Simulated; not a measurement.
# Charge state +2 of Cl_C in SiC (F-43m)

How does the lattice of SiC (F-43m) respond to Cl_C at charge +2, and which states lie at the filling edge? The model is a cell of 54 host atoms with 1 C taken out and 1 Cl put in.

Method: plane-wave PAW DFT, r2SCAN; relaxation and single points of a defect supercell at fixed charge in a uniform background.

**1. Set-up**

The cell holds 54 atoms: 27 Si, 26 C and 1 Cl. Cell: a = 9.242 Å, b = 9.242 Å, c = 9.242 Å, α = 60.0°, β = 60.0°, γ = 60.0°. It derives from SiC (space group F-43m). Nearest the centre at fractional (0.417, 0.417, 0.417): Cl28 at 0.00 Å, Si29 at 1.89 Å, Si33 at 1.89 Å, Si45 at 1.89 Å, Si27 at 1.89 Å, C46 at 3.08 Å, C34 at 3.08 Å, C16 at 3.08 Å. The cell carries charge +2.

The host's dielectric constants go in as inputs: 7.06 for the electrons alone, 10.43 with the ions, computed on the host (DFPT, PBEsol, on the r2SCAN cell), and a cell off the functional's own equilibrium shifts the ionic part.

The cell's shortest repeat is 9.2 Å.

The run is spin-polarised, with the moment locked to 1 μB.

**2. Relaxation, r2SCAN**

Random displacements of about 0.05 Å break the site symmetry at the start, so that the relaxation can reach a distorted minimum if there is one. Forces are taken on a 2×2×2 shifted mesh. The cell holds 2 electrons fewer than the neutral one, with a uniform background that keeps it neutral on the whole. The electron count is odd, so at least one spin is unpaired; this run locks the moment at 1 μB.

File qp2_M1.relax/input.yaml:

```yaml
crystal:
  lattice:
    - [0.0, 6.53488873, 6.53488873]
    - [6.53488873, 0.0, 6.53488873]
    - [6.53488873, 6.53488873, 0.0]
  atoms:
    - { symbol: Si, position: [0.0, 0.0, 0.0] }
    - { symbol: C, position: [0.08333333, 0.08333333, 0.08333333] }
    - { symbol: Si, position: [0.0, 0.0, 0.33333333] }
    - { symbol: C, position: [0.08333333, 0.08333333, 0.41666667] }
    - { symbol: Si, position: [0.0, 0.0, 0.66666667] }
    - { symbol: C, position: [0.08333333, 0.08333333, 0.75] }
    - { symbol: Si, position: [0.0, 0.33333333, 0.0] }
    - { symbol: C, position: [0.08333333, 0.41666667, 0.08333333] }
    - { symbol: Si, position: [0.0, 0.33333333, 0.33333333] }
    - { symbol: C, position: [0.08333333, 0.41666667, 0.41666667] }
    - { symbol: Si, position: [0.0, 0.33333333, 0.66666667] }
    - { symbol: C, position: [0.08333333, 0.41666667, 0.75] }
    - { symbol: Si, position: [0.0, 0.66666667, 0.0] }
    - { symbol: C, position: [0.08333333, 0.75, 0.08333333] }
    - { symbol: Si, position: [0.0, 0.66666667, 0.33333333] }
    - { symbol: C, position: [0.08333333, 0.75, 0.41666667] }
    - { symbol: Si, position: [0.0, 0.66666667, 0.66666667] }
    - { symbol: C, position: [0.08333333, 0.75, 0.75] }
    - { symbol: Si, position: [0.33333333, 0.0, 0.0] }
    - { symbol: C, position: [0.41666667, 0.08333333, 0.08333333] }
    - { symbol: Si, position: [0.33333333, 0.0, 0.33333333] }
    - { symbol: C, position: [0.41666667, 0.08333333, 0.41666667] }
    - { symbol: Si, position: [0.33333333, 0.0, 0.66666667] }
    - { symbol: C, position: [0.41666667, 0.08333333, 0.75] }
    - { symbol: Si, position: [0.33333333, 0.33333333, 0.0] }
    - { symbol: C, position: [0.41666667, 0.41666667, 0.08333333] }
    - { symbol: Si, position: [0.33333333, 0.33333333, 0.33333333] }
    - { symbol: Cl, position: [0.41666667, 0.41666667, 0.41666667] }
    - { symbol: Si, position: [0.33333333, 0.33333333, 0.66666667] }
    - { symbol: C, position: [0.41666667, 0.41666667, 0.75] }
    - { symbol: Si, position: [0.33333333, 0.66666667, 0.0] }
    - { symbol: C, position: [0.41666667, 0.75, 0.08333333] }
    - { symbol: Si, position: [0.33333333, 0.66666667, 0.33333333] }
    - { symbol: C, position: [0.41666667, 0.75, 0.41666667] }
    - { symbol: Si, position: [0.33333333, 0.66666667, 0.66666667] }
    - { symbol: C, position: [0.41666667, 0.75, 0.75] }
    - { symbol: Si, position: [0.66666667, 0.0, 0.0] }
    - { symbol: C, position: [0.75, 0.08333333, 0.08333333] }
    - { symbol: Si, position: [0.66666667, 0.0, 0.33333333] }
    - { symbol: C, position: [0.75, 0.08333333, 0.41666667] }
    - { symbol: Si, position: [0.66666667, 0.0, 0.66666667] }
    - { symbol: C, position: [0.75, 0.08333333, 0.75] }
    - { symbol: Si, position: [0.66666667, 0.33333333, 0.0] }
    - { symbol: C, position: [0.75, 0.41666667, 0.08333333] }
    - { symbol: Si, position: [0.66666667, 0.33333333, 0.33333333] }
    - { symbol: C, position: [0.75, 0.41666667, 0.41666667] }
    - { symbol: Si, position: [0.66666667, 0.33333333, 0.66666667] }
    - { symbol: C, position: [0.75, 0.41666667, 0.75] }
    - { symbol: Si, position: [0.66666667, 0.66666667, 0.0] }
    - { symbol: C, position: [0.75, 0.75, 0.08333333] }
    - { symbol: Si, position: [0.66666667, 0.66666667, 0.33333333] }
    - { symbol: C, position: [0.75, 0.75, 0.41666667] }
    - { symbol: Si, position: [0.66666667, 0.66666667, 0.66666667] }
    - { symbol: C, position: [0.75, 0.75, 0.75] }
  host:
    repeats: [3, 3, 3]
    atoms:
      - { symbol: Si, position: [0.0, 0.0, 0.0] }
      - { symbol: C, position: [0.25, 0.25, 0.25] }
total_charge: 2
basis:
  ecutwfc: 500
  xc_grid: 2
hamiltonian:
  xc: r2scan
  pseudopotentials: { kind: paw, paw: { folder: soft_1 } }
kpoints:
  mp_grid: { grid: [2, 2, 2], shift: [0.5, 0.5, 0.5] }
magnetization:
  spin_polarized: true
  initial_magnetization: 1
  spin_locking: { lock_magnetization: hard }
scf:
  occupations: { method: fixed }
  max_iter: 100
output:
  forces: true
  charged_corrections:
    epsilon: 7.06
    static_epsilon: 10.43
    defect_position: [0.416667, 0.416667, 0.416667]
relax:
  f_tol: 0.02
  max_steps: 80
  random_displacement: { amplitude: 0.05, seed: 7177 }
checkpoint:
  write: "../qp2_M1.relax.run"
  compress: false
  write_wavefunctions: true
  write_every: 100000
```

Command:

```sh
$ dft run input.yaml --threads 4 --pin off --max-ram 7536MiB --backend cpu --events-out ev --progress --plain --runs-dir out
```

Numbers of over 12 decimals in the logs are rounded to 6 here.

The program printed:

```text
[... repeated set-up lines and file paths are left out, and long positions are rounded to six places ...]
Warning: This run holds its total moment fixed (magnetization.spin_locking.lock_magnetization: hard) and mixes its density by anderson or broyden (scf.mixing.algorithm, typed or taken by auto). [...]
Engine: dft, x86_64-unknown-linux-gnu
Pseudopotentials: kind: paw
Pseudopotential: Si, paw, valence charge 4, recommended cutoff 500 eV (meta_gga), soft_1/Si.paw
Pseudopotential: C, paw, valence charge 4, recommended cutoff 500 eV (meta_gga), soft_1/C.paw
Pseudopotential: Cl, paw, valence charge 7, recommended cutoff 500 eV (meta_gga), soft_1/Cl.paw
Functional definition: r2SCAN
  parameter k0 = 0.174
  parameter k1 = 0.065
  parameter a1 = 4.9479
  exchange = r2scan_x(k0 = k0, k1 = k1, a1 = a1)
  correlation = r2scan_c
Crystal: 54 atoms, lattice volume = 558.142 Å³
Basis set: ecut = 500 eV, 14163 PW (Γ), exchange–correlation on 144×144×144 points (8 copies of the dense FFT grid, shifted against one another)
Bands: 163, of which v1, the nominal top of the filled ones, is band 109 counted from 1 (108 counted from 0)
Symmetry: 1 space group operations
k-points: 4 of 8 (time reversal used)
Non-local potential: Si, projectors of the file, l = 0: 2, l = 1: 2, l = 2: 1
Non-local potential: C, projectors of the file, l = 0: 2, l = 1: 2, l = 2: 1
Non-local potential: Cl, projectors of the file, l = 0: 2, l = 1: 2, l = 2: 1
PAW form: soft (Blöchl's): semilocal exchange-correlation on the pseudo side does not see the compensation charge
PAW frozen core: Si, regenerated for the run's functional (the file was generated under x = pbe(κ = 0.804, μ = 0.219515), c = pbe(β = 0.066725))
PAW frozen core: C, regenerated for the run's functional (the file was generated under x = pbe(κ = 0.804, μ = 0.219515), c = pbe(β = 0.066725))
PAW frozen core: Cl, regenerated for the run's functional (the file was generated under x = pbe(κ = 0.804, μ = 0.219515), c = pbe(β = 0.066725))
PAW one-centre angular grid: Si, 302 points (default); XC on 160 Gauss nodes
PAW one-centre angular grid: C, 302 points (default); XC on 219 of its mesh's 2255 points in the sphere
PAW one-centre angular grid: Cl, 302 points (default); XC on 160 Gauss nodes
Initial density: superposition of atomic densities (chi_scale 0.1, normalization cell, long waves kept (reshape's long-wave potential 0.29 eV rms))
Starting moments: Σ|m| = 1 μB on 54 of 54 sites
Initial wavefunctions: pseudopotential atomic-orbital guess
Functional: x = r2scan, c = r2scan; τ floored in thin density (d = 2e-4 eV/Å³)
SCF iter   1: F=—  HF=-24960.661299 eV  |F-HF|=—  |Δ(HF+E_count)|=         —  Δρ=7.76e-2 (↑7.64e-2 ↓7.76e-2)  dr2=2.05e2  dr2_τ=3.96e0  dr2_m=4.47e-3  M=1.000 μB ∫|m|=1.000 μB  β_m=1.20  ethr=3.10e-3  ⟨swp⟩=5.0  Hψ=4541  notcnv=0  defer=416
preconditioner: auto → Resta (q_TF=auto, 2.331 Å⁻¹)  ε∞=3.8  [insulator: Δε(μ)=0.014 eV  Ē_g=13.826 eV  n_scr=112 (ndim 8)  ℏωp=23.2 eV  f_vac=0.000  ε∞_Penn≈3.8]
spin=Collinear: Resta preconditioning applied to the charge; magnetization (m = ρ↑ − ρ↓) channel mixes plain (no charge-response kernel on spin).
SCF iter   2: F=—  HF=-24920.219412 eV  |F-HF|=—  |Δ(HF+E_count)|=    4.04e1  Δρ=4.45e-2 (↑4.43e-2 ↓4.45e-2)  dr2=6.96e1  dr2_τ=2.34e-1  dr2_m=1.72e-3  M=1.000 μB ∫|m|=1.019 μB  β_m=1.20  ethr=3.10e-3  ⟨swp⟩=4.0  Hψ=2440  notcnv=0  defer=411  κ⁻¹=1.0e0(r=1)
SCF iter   3: F=—  HF=-24905.998258 eV  |F-HF|=—  |Δ(HF+E_count)|=    1.42e1  Δρ=1.64e-2 (↑1.64e-2 ↓1.63e-2)  dr2=3.91e0  dr2_τ=2.94e-2  dr2_m=7.86e-3  M=1.000 μB ∫|m|=1.087 μB  β_m=1.20  ethr=3.10e-3  ⟨swp⟩=5.6  Hψ=3318  notcnv=0  defer=422  κ⁻¹=5.6e-2(r=2)
SCF iter   4: F=—  HF=-24906.359346 eV  |F-HF|=—  |Δ(HF+E_count)|=   3.61e-1  Δρ=1.19e-2 (↑1.19e-2 ↓1.19e-2)  dr2=2.02e0  dr2_τ=9.43e-3  dr2_m=3.10e-4  M=1.000 μB ∫|m|=1.071 μB  β_m=1.20  ethr=1.80e-3  ⟨swp⟩=3.2  Hψ=1366  notcnv=0  defer=418  κ⁻¹=2.9e-3(r=3)
SCF iter   5: F=—  HF=-24906.610300 eV  |F-HF|=—  |Δ(HF+E_count)|=   2.51e-1  Δρ=1.93e-3 (↑1.76e-3 ↓1.93e-3)  dr2=1.15e-1  dr2_τ=2.24e-3  dr2_m=1.47e-3  M=1.000 μB ∫|m|=1.085 μB  β_m=1.20  ethr=9.33e-4  ⟨swp⟩=3.9  Hψ=1995  notcnv=0  defer=420  κ⁻¹=3.0e-4(r=4)
SCF iter   6: F=—  HF=-24906.613695 eV  |F-HF|=—  |Δ(HF+E_count)|=   3.39e-3  Δρ=1.13e-3 (↑1.11e-3 ↓1.13e-3)  dr2=2.32e-2  dr2_τ=1.41e-4  dr2_m=7.20e-5  M=1.000 μB ∫|m|=1.074 μB  β_m=1.20  ethr=5.28e-5  ⟨swp⟩=4.8  Hψ=1725  notcnv=0  defer=420  κ⁻¹=1.1e-4(r=5)
SCF iter   7: F=—  HF=-24906.616421 eV  |F-HF|=—  |Δ(HF+E_count)|=   2.73e-3  Δρ=5.08e-4 (↑5.08e-4 ↓4.92e-4)  dr2=3.58e-3  dr2_τ=3.10e-5  dr2_m=2.32e-5  M=1.000 μB ∫|m|=1.070 μB  β_m=1.20  ethr=1.07e-5  ⟨swp⟩=4.5  Hψ=1829  notcnv=0  defer=420  κ⁻¹=1.7e-5(r=6)
SCF iter   8: F=—  HF=-24906.617425 eV  |F-HF|=—  |Δ(HF+E_count)|=   1.00e-3  Δρ=2.45e-4 (↑2.45e-4 ↓2.32e-4)  dr2=1.24e-3  dr2_τ=7.92e-6  dr2_m=1.18e-5  M=1.000 μB ∫|m|=1.071 μB  β_m=1.20  ethr=1.65e-6  ⟨swp⟩=2.0  Hψ=2188  notcnv=0  defer=420  κ⁻¹=2.6e-6(r=7)
SCF iter   9: F=—  HF=-24906.617632 eV  |F-HF|=—  |Δ(HF+E_count)|=   2.07e-4  Δρ=7.92e-5 (↑7.47e-5 ↓7.92e-5)  dr2=8.85e-5  dr2_τ=7.89e-7  dr2_m=2.13e-6  M=1.000 μB ∫|m|=1.071 μB  β_m=1.20  ethr=5.70e-7  ⟨swp⟩=3.1  Hψ=1812  notcnv=0  defer=420  κ⁻¹=6.2e-7(r=8)
SCF iter  10: F=—  HF=-24906.617675 eV  |F-HF|=—  |Δ(HF+E_count)|=   4.32e-5  Δρ=3.15e-5 (↑3.10e-5 ↓3.15e-5)  dr2=1.73e-5  dr2_τ=8.83e-8  dr2_m=3.07e-7  M=1.000 μB ∫|m|=1.070 μB  β_m=1.20  ethr=4.08e-8  ⟨swp⟩=2.5  Hψ=1680  notcnv=0  defer=420  κ⁻¹=1.9e-7(r=8)
SCF iter  11: F=—  HF=-24906.617678 eV  |F-HF|=—  |Δ(HF+E_count)|=   2.92e-6  Δρ=1.65e-5 (↑1.57e-5 ↓1.65e-5)  dr2=4.67e-6  dr2_τ=1.98e-8  dr2_m=6.90e-8  M=1.000 μB ∫|m|=1.070 μB  β_m=1.20  ethr=4.61e-9  ⟨swp⟩=5.0  Hψ=3953  notcnv=0  κ⁻¹=1.0e-6(r=8)
SCF iter  12: F=-24906.617679 eV  HF=-24906.617679 eV  |F-HF|=1.82e-7  |Δ(HF+E_count)|=   9.29e-7  Δρ=5.61e-6 (↑5.53e-6 ↓5.61e-6)  dr2=5.46e-7  dr2_τ=3.72e-9  dr2_m=1.71e-8  M=1.000 μB ∫|m|=1.070 μB  ethr=2.15e-9  ⟨swp⟩=3.9  Hψ=3079  notcnv=0
SCF 1 converged in 12 iterations: F = -24906.617679 eV  dr2 = 5.46e-7
  greatest PAW one-centre occupation: 0.928 electrons in one spin orbital (limit 2), on the Cl atom at site 27 (counted from 0), in its partial waves of l = 0
relax step   1: F+E_penalty+E_count = -24906.61767939 eV  Δ(F+E_penalty+E_count) = +0.000e0 eV  max|allowed force component| = 7.163e0 eV/Å  Δτ_max = 0.0000 Å  (12 SCF iters, dr2 threshold 1.00e-5 eV, accepted)
[... the SCF cycles and remarks between the steps are left out from here to the last step ...]
[...]
relax step   6: F+E_penalty+E_count = -24915.36310677 eV  Δ(F+E_penalty+E_count) = +1.026e-5 eV  max|allowed force component| = 3.311e-2 eV/Å  Δτ_max = 0.0023 Å  (7 SCF iters, rejected (line search))
SCF iter   1: F=—  HF=-24915.363452 eV  |F-HF|=—  |Δ(HF+E_count)|=         —  Δρ=4.86e-5 (↑4.77e-5 ↓4.86e-5)  dr2=5.87e-5  dr2_τ=1.10e-5  dr2_m=1.77e-7  M=1.000 μB ∫|m|=1.103 μB  β_m=1.20  ethr=2.70e-7  ⟨swp⟩=4.2  Hψ=2563  notcnv=0  defer=419
SCF iter   2: F=—  HF=-24915.363224 eV  |F-HF|=—  |Δ(HF+E_count)|=   2.28e-4  Δρ=3.45e-5 (↑3.45e-5 ↓3.42e-5)  dr2=2.83e-5  dr2_τ=2.69e-8  dr2_m=2.53e-8  M=1.000 μB ∫|m|=1.103 μB  β_m=1.20  ethr=2.71e-8  ⟨swp⟩=2.4  Hψ=2096  notcnv=0  defer=381  κ⁻¹=1.0e0(r=1)
SCF iter   3: F=—  HF=-24915.363217 eV  |F-HF|=—  |Δ(HF+E_count)|=   7.19e-6  Δρ=1.49e-5 (↑1.48e-5 ↓1.49e-5)  dr2=4.90e-6  dr2_τ=7.97e-9  dr2_m=8.01e-10  M=1.000 μB ∫|m|=1.102 μB  β_m=1.20  ethr=1.31e-8  ⟨swp⟩=2.4  Hψ=1627  notcnv=0  defer=382  κ⁻¹=2.3e-1(r=2)
SCF iter   4: F=—  HF=-24915.363216 eV  |F-HF|=—  |Δ(HF+E_count)|=   9.41e-7  Δρ=5.49e-6 (↑5.07e-6 ↓5.49e-6)  dr2=5.95e-7  dr2_τ=1.64e-9  dr2_m=1.84e-9  M=1.000 μB ∫|m|=1.102 μB  β_m=1.20  ethr=2.26e-9  ⟨swp⟩=2.0  Hψ=1633  notcnv=0  defer=382  κ⁻¹=7.4e-3(r=3)
SCF iter   5: F=—  HF=-24915.363216 eV  |F-HF|=—  |Δ(HF+E_count)|=   8.15e-8  Δρ=2.05e-6 (↑2.05e-6 ↓1.96e-6)  dr2=5.94e-8  dr2_τ=2.46e-10  dr2_m=4.32e-10  M=1.000 μB ∫|m|=1.102 μB  β_m=1.20  ethr=4.61e-11  ⟨swp⟩=3.0  Hψ=4547  notcnv=0  κ⁻¹=3.6e-4(r=4)
SCF iter   6: F=-24915.363216 eV  HF=-24915.363216 eV  |F-HF|=4.38e-9  |Δ(HF+E_count)|=   2.67e-8  Δρ=9.69e-7 (↑9.69e-7 ↓9.33e-7)  dr2=1.42e-8  dr2_τ=7.52e-11  dr2_m=1.55e-10  M=1.000 μB ∫|m|=1.102 μB  ethr=2.74e-11  ⟨swp⟩=3.5  Hψ=3084  notcnv=0
SCF 7 converged in 6 iterations: F = -24915.363216 eV  dr2 = 1.42e-8
relax step   7: F+E_penalty+E_count = -24915.36321611 eV  Δ(F+E_penalty+E_count) = -9.909e-5 eV  max|allowed force component| = 1.881e-3 eV/Å  Δτ_max = 0.0011 Å  (6 SCF iters, accepted)
NSCF: frozen V_eff on 4 k-points
the band table was solved once a step of the walk had ended and its energy, with any forces and stress, was formed, with the checks that follow a solve (7810 applications of the Hamiltonian). They found nothing against the state; [...]
iter 1 solved again at ethr=6.52e-12 eV; its pass at ethr=3.10e-3 eV (dr2=1.42e-8 eV) is discarded
SCF iter   1: F=—  HF=-24915.363216 eV  |F-HF|=—  |Δ(HF+E_count)|=         —  Δρ=9.69e-7 (↑9.69e-7 ↓9.34e-7)  dr2=1.42e-8  dr2_τ=7.49e-11  dr2_m=1.55e-10  M=1.000 μB ∫|m|=1.102 μB  β_m=1.20  ethr=6.52e-12  ⟨swp⟩=1.0  Hψ=3640  notcnv=0
SCF iter   2: F=-24915.363216 eV  HF=-24915.363216 eV  |F-HF|=3.14e-9  |Δ(HF+E_count)|=   2.72e-9  Δρ=7.23e-7 (↑7.23e-7 ↓6.99e-7)  dr2=8.20e-9  dr2_τ=2.97e-11  dr2_m=8.51e-12  M=1.000 μB ∫|m|=1.102 μB  ethr=6.52e-12  ⟨swp⟩=2.5  Hψ=2344  notcnv=0
SCF 8 converged in 2 iterations: F = -24915.363216 eV  dr2 = 8.20e-9
NSCF: frozen V_eff on 4 k-points
the band table was solved once a step of the walk had ended and its energy, with any forces and stress, was formed, with the checks that follow a solve (4878 applications of the Hamiltonian). They found nothing against the state; [...]
SCF converged after 2 iterations
Stability not checked: this state was not tested for a lower state beside it, because the mixer in use, unlike msr1, does not test its closes by its own steps (another_mixer; see scf.mixing.algorithm and scf.lower_state_search)
Magnetization: 1.0000 μB (109.0000 up, 108.0000 down)
Absolute magnetization: 1.1055 μB (∫|ρ↑−ρ↓|, with the PAW one-centre terms)
Spin contamination: 0.0032 ħ² per cell (⟨S²⟩ above its minimum at these occupations)
Per-site moments (μB) at R_I (Å): [(0.00217633, 0.776570), (0.00639544, 0.776842), (0.00504768, 0.776700), [... 51 left out ...]
Free energy (F): -24915.363216 eV
Harris-Foulkes:  -24915.363216 eV  (|F-HF|=3.14e-9)
Internal energy: -24915.363216 eV  (E = F + TS)
E sigma→0 (E₀):  -24915.363216 eV
Fermi energy:    11.419834 (↑ 11.419834, ↓ 9.403248) eV
--- Per-component energies (eV) ---
  E_band       = 697.521628
  E_kinetic    = 3662.433268
  E_local      = -2612.234275  (includes V_loc(G=0)·N_el)
  E_nonlocal   = 1192.938750
  E_hartree    = 887.545033
  E_xc         = -2780.816398
  E_vxc        = -3223.724401  (∫ρ·V_xc dr)
  E_paw        = -17302.744472  (= ΣΔE_a)
  E_vpaw       = -247.095127  (= ΣTr[D̂ρ^β])
  E_aug_tail   = 0.000412  (compensation charges beyond the density's cutoff)
  E_vtau       = 150.112943  (kinetic-family band-sum trace: ∫τ·v_τ [+ j·A + Jᵃ·Aᵃ] dr)
  E_ewald      = -7959.641313
  E_core_change = -2.844221  (= ΣΔE_core)
  E_smearing   = -0.000000  (= −TS)
  E_closure    = 0.000000  (closes the sum)
  E_deformation_potential = 36.505362  (in the stress; not in F)
  Σ components = -24915.363216   (vs F -24915.363216, Δ=0.00e0)
--- Forces (eV/Å), atoms counted from 1 ---
  atom   1  Si     0.00018366    -0.00070196    -0.00016365
  atom   2  C      0.00016793     0.00067490     0.00050122
  [... 9 atoms left out ...]
  atom  12  C     -0.00005192    -0.00070147     0.00046276
  [... 3 atoms left out ...]
  atom  16  C     -0.00016203     0.00067469     0.00091405
  [... 10 atoms left out ...]
  atom  27  Si    -0.00106925    -0.00044165    -0.00187993
  atom  28  Cl    -0.00033296    -0.00008973     0.00056126
  atom  29  Si     0.00076772     0.00078005    -0.00047702
  atom  30  C     -0.00086391    -0.00063675     0.00109926
  [... 2 atoms left out ...]
  atom  33  Si    -0.00041067     0.00077702    -0.00110222
  atom  34  C     -0.00017937    -0.00006010    -0.00005380
  [... 10 atoms left out ...]
  atom  45  Si     0.00009637     0.00047945     0.00031704
  atom  46  C      0.00085037    -0.00015893    -0.00017561
  [... 8 atoms left out ...]
  max |Σ_I F_I| component: 2.09e-3 eV/Å
--- Charged-cell corrections in eV (Makov–Payne, q = +2.000 e, ε = 10.430) ---
  F (periodic)     = -24915.363216  (uncorrected; the corrections below are reported, never added to it)
  E_corr1          = +0.968625  (monopole, q²α_M/2εL)
  F Makov-Payne    = -24914.394591  (F + E_corr1; no measured alignment; for a localised charge, not one spread in a band: unchecked)
  no potential alignment in this run, which stands beside a crystal: run the host's input off dft write-host-input, and read the two finished runs by dft place-levels (neither reads a slab, a wire or a sheet, whose cell leaves a vacuum)
--- Band table (eV; the first three rows and the last of 8) ---
  k-point 0 ↑: bands = ["-10.1538", "-6.4192", "-5.4415", "-4.9377", [... 155 left out ...] "17.9942", "18.4024", "18.4841", "18.4841"]
  k-point 1 ↑: bands = ["-10.1523", "-6.1419", "-5.7517", "-5.3744", [... 155 left out ...] "18.1238", "18.1848", "18.2243", "18.3425"]
  [... further k-points left out ...]
--- Relaxed structure (7 steps of the walk, 6 accepted, 0 SCFs on fresh bases) ---
  F+E_penalty+E_count = -24915.36321611 eV   max|allowed force component| = 1.881e-3 eV/Å
  atoms:
    - { symbol: Si, position: [0.000621, -0.000789, -0.000716] }
    - { symbol: C, position: [0.084069, 0.082666, 0.082730] }
    [... 9 atoms left out ...]
    - { symbol: C, position: [0.081503, 0.417375, 0.750150] }
    [... 3 atoms left out ...]
    - { symbol: C, position: [0.081491, 0.750077, 0.417453] }
    [... 10 atoms left out ...]
    - { symbol: Si, position: [0.317355, 0.315943, 0.316016] }
    - { symbol: Cl, position: [0.417663, 0.416258, 0.416319] }
    - { symbol: Si, position: [0.317133, 0.315717, 0.717443] }
    - { symbol: C, position: [0.418816, 0.417410, 0.750115] }
    [... 2 atoms left out ...]
    - { symbol: Si, position: [0.317109, 0.717441, 0.315768] }
    - { symbol: C, position: [0.418825, 0.750037, 0.417488] }
    [... 10 atoms left out ...]
    - { symbol: Si, position: [0.718821, 0.315703, 0.315781] }
    - { symbol: C, position: [0.751449, 0.417411, 0.417482] }
    [... 8 atoms left out ...]
```

Wall time 2.5 min (4 threads of Intel Xeon 6975P-C (Granite Rapids), shared host); peak memory 3.4 GiB; 9.6 min of CPU time.

Step by step:

| step | energy less that of the first step (eV) | largest force component (eV/Å) |
| --- | --- | --- |
| 1 | 0.0000 | 7.1633 |
| 2 | -6.5806 | 3.5244 |
| 3 | -8.7255 | 0.3718 |
| 4 | -8.7444 | 0.0378 |
| 5 | -8.7454 | 0.0296 |
| 6 | -8.7454 | 0.0331 |
| 7 | -8.7455 | 0.0019 |

Relaxation step 6 was tried and not accepted.

The atoms that moved most (Å, from the sites as typed, ahead of the random displacement, the mean shift of all atoms taken out):

| atom | dx | dy | dz | length |
| --- | --- | --- | --- | --- |
| Si33 | 0.223 | -0.224 | 0.223 | 0.387 |
| Si45 | -0.224 | 0.223 | 0.222 | 0.386 |
| Si29 | 0.222 | 0.222 | -0.224 | 0.386 |
| Si27 | -0.221 | -0.221 | -0.221 | 0.383 |
| Si39 | -0.023 | -0.003 | 0.003 | 0.023 |
| Si23 | 0.003 | -0.003 | -0.023 | 0.023 |
| Si15 | -0.003 | -0.023 | 0.003 | 0.023 |
| Si31 | 0.003 | -0.023 | -0.003 | 0.023 |

The largest force component ends at 0.0019 eV/Å, within the tolerance of 0.02 eV/Å. The energy fell by 8.75 eV, counted from the randomly displaced start.

Neighbours of Cl28 at the end:

| atom | distance (Å) |
| --- | --- |
| Si27 | 2.271 |
| Si29 | 2.272 |
| Si45 | 2.272 |
| Si33 | 2.273 |
| C34 | 3.095 |
| C46 | 3.095 |
| C30 | 3.096 |
| C44 | 3.096 |
| C32 | 3.096 |
| C16 | 3.096 |
| C12 | 3.096 |
| C40 | 3.096 |
| C24 | 3.096 |
| C26 | 3.097 |
| C10 | 3.097 |
| C22 | 3.097 |

[end of part 1 of 2]

[Logs are printed without paths, hosts, clocks, repeated set-up lines and the standing remarks that a program may print on its own settings, such as how far it seeks lower states.]

[Hosts, paths, dates, database ids (printed as entryN), source tags and the programs' standing remarks are cut or masked in the printed files.]

[A defect's name tells the site on which it was built; relaxed atoms can leave that site.]

[For some hosts the program warned that the k-mesh of the response run may be too coarse for force constants and the static dielectric constant; such warnings are not shown here.]
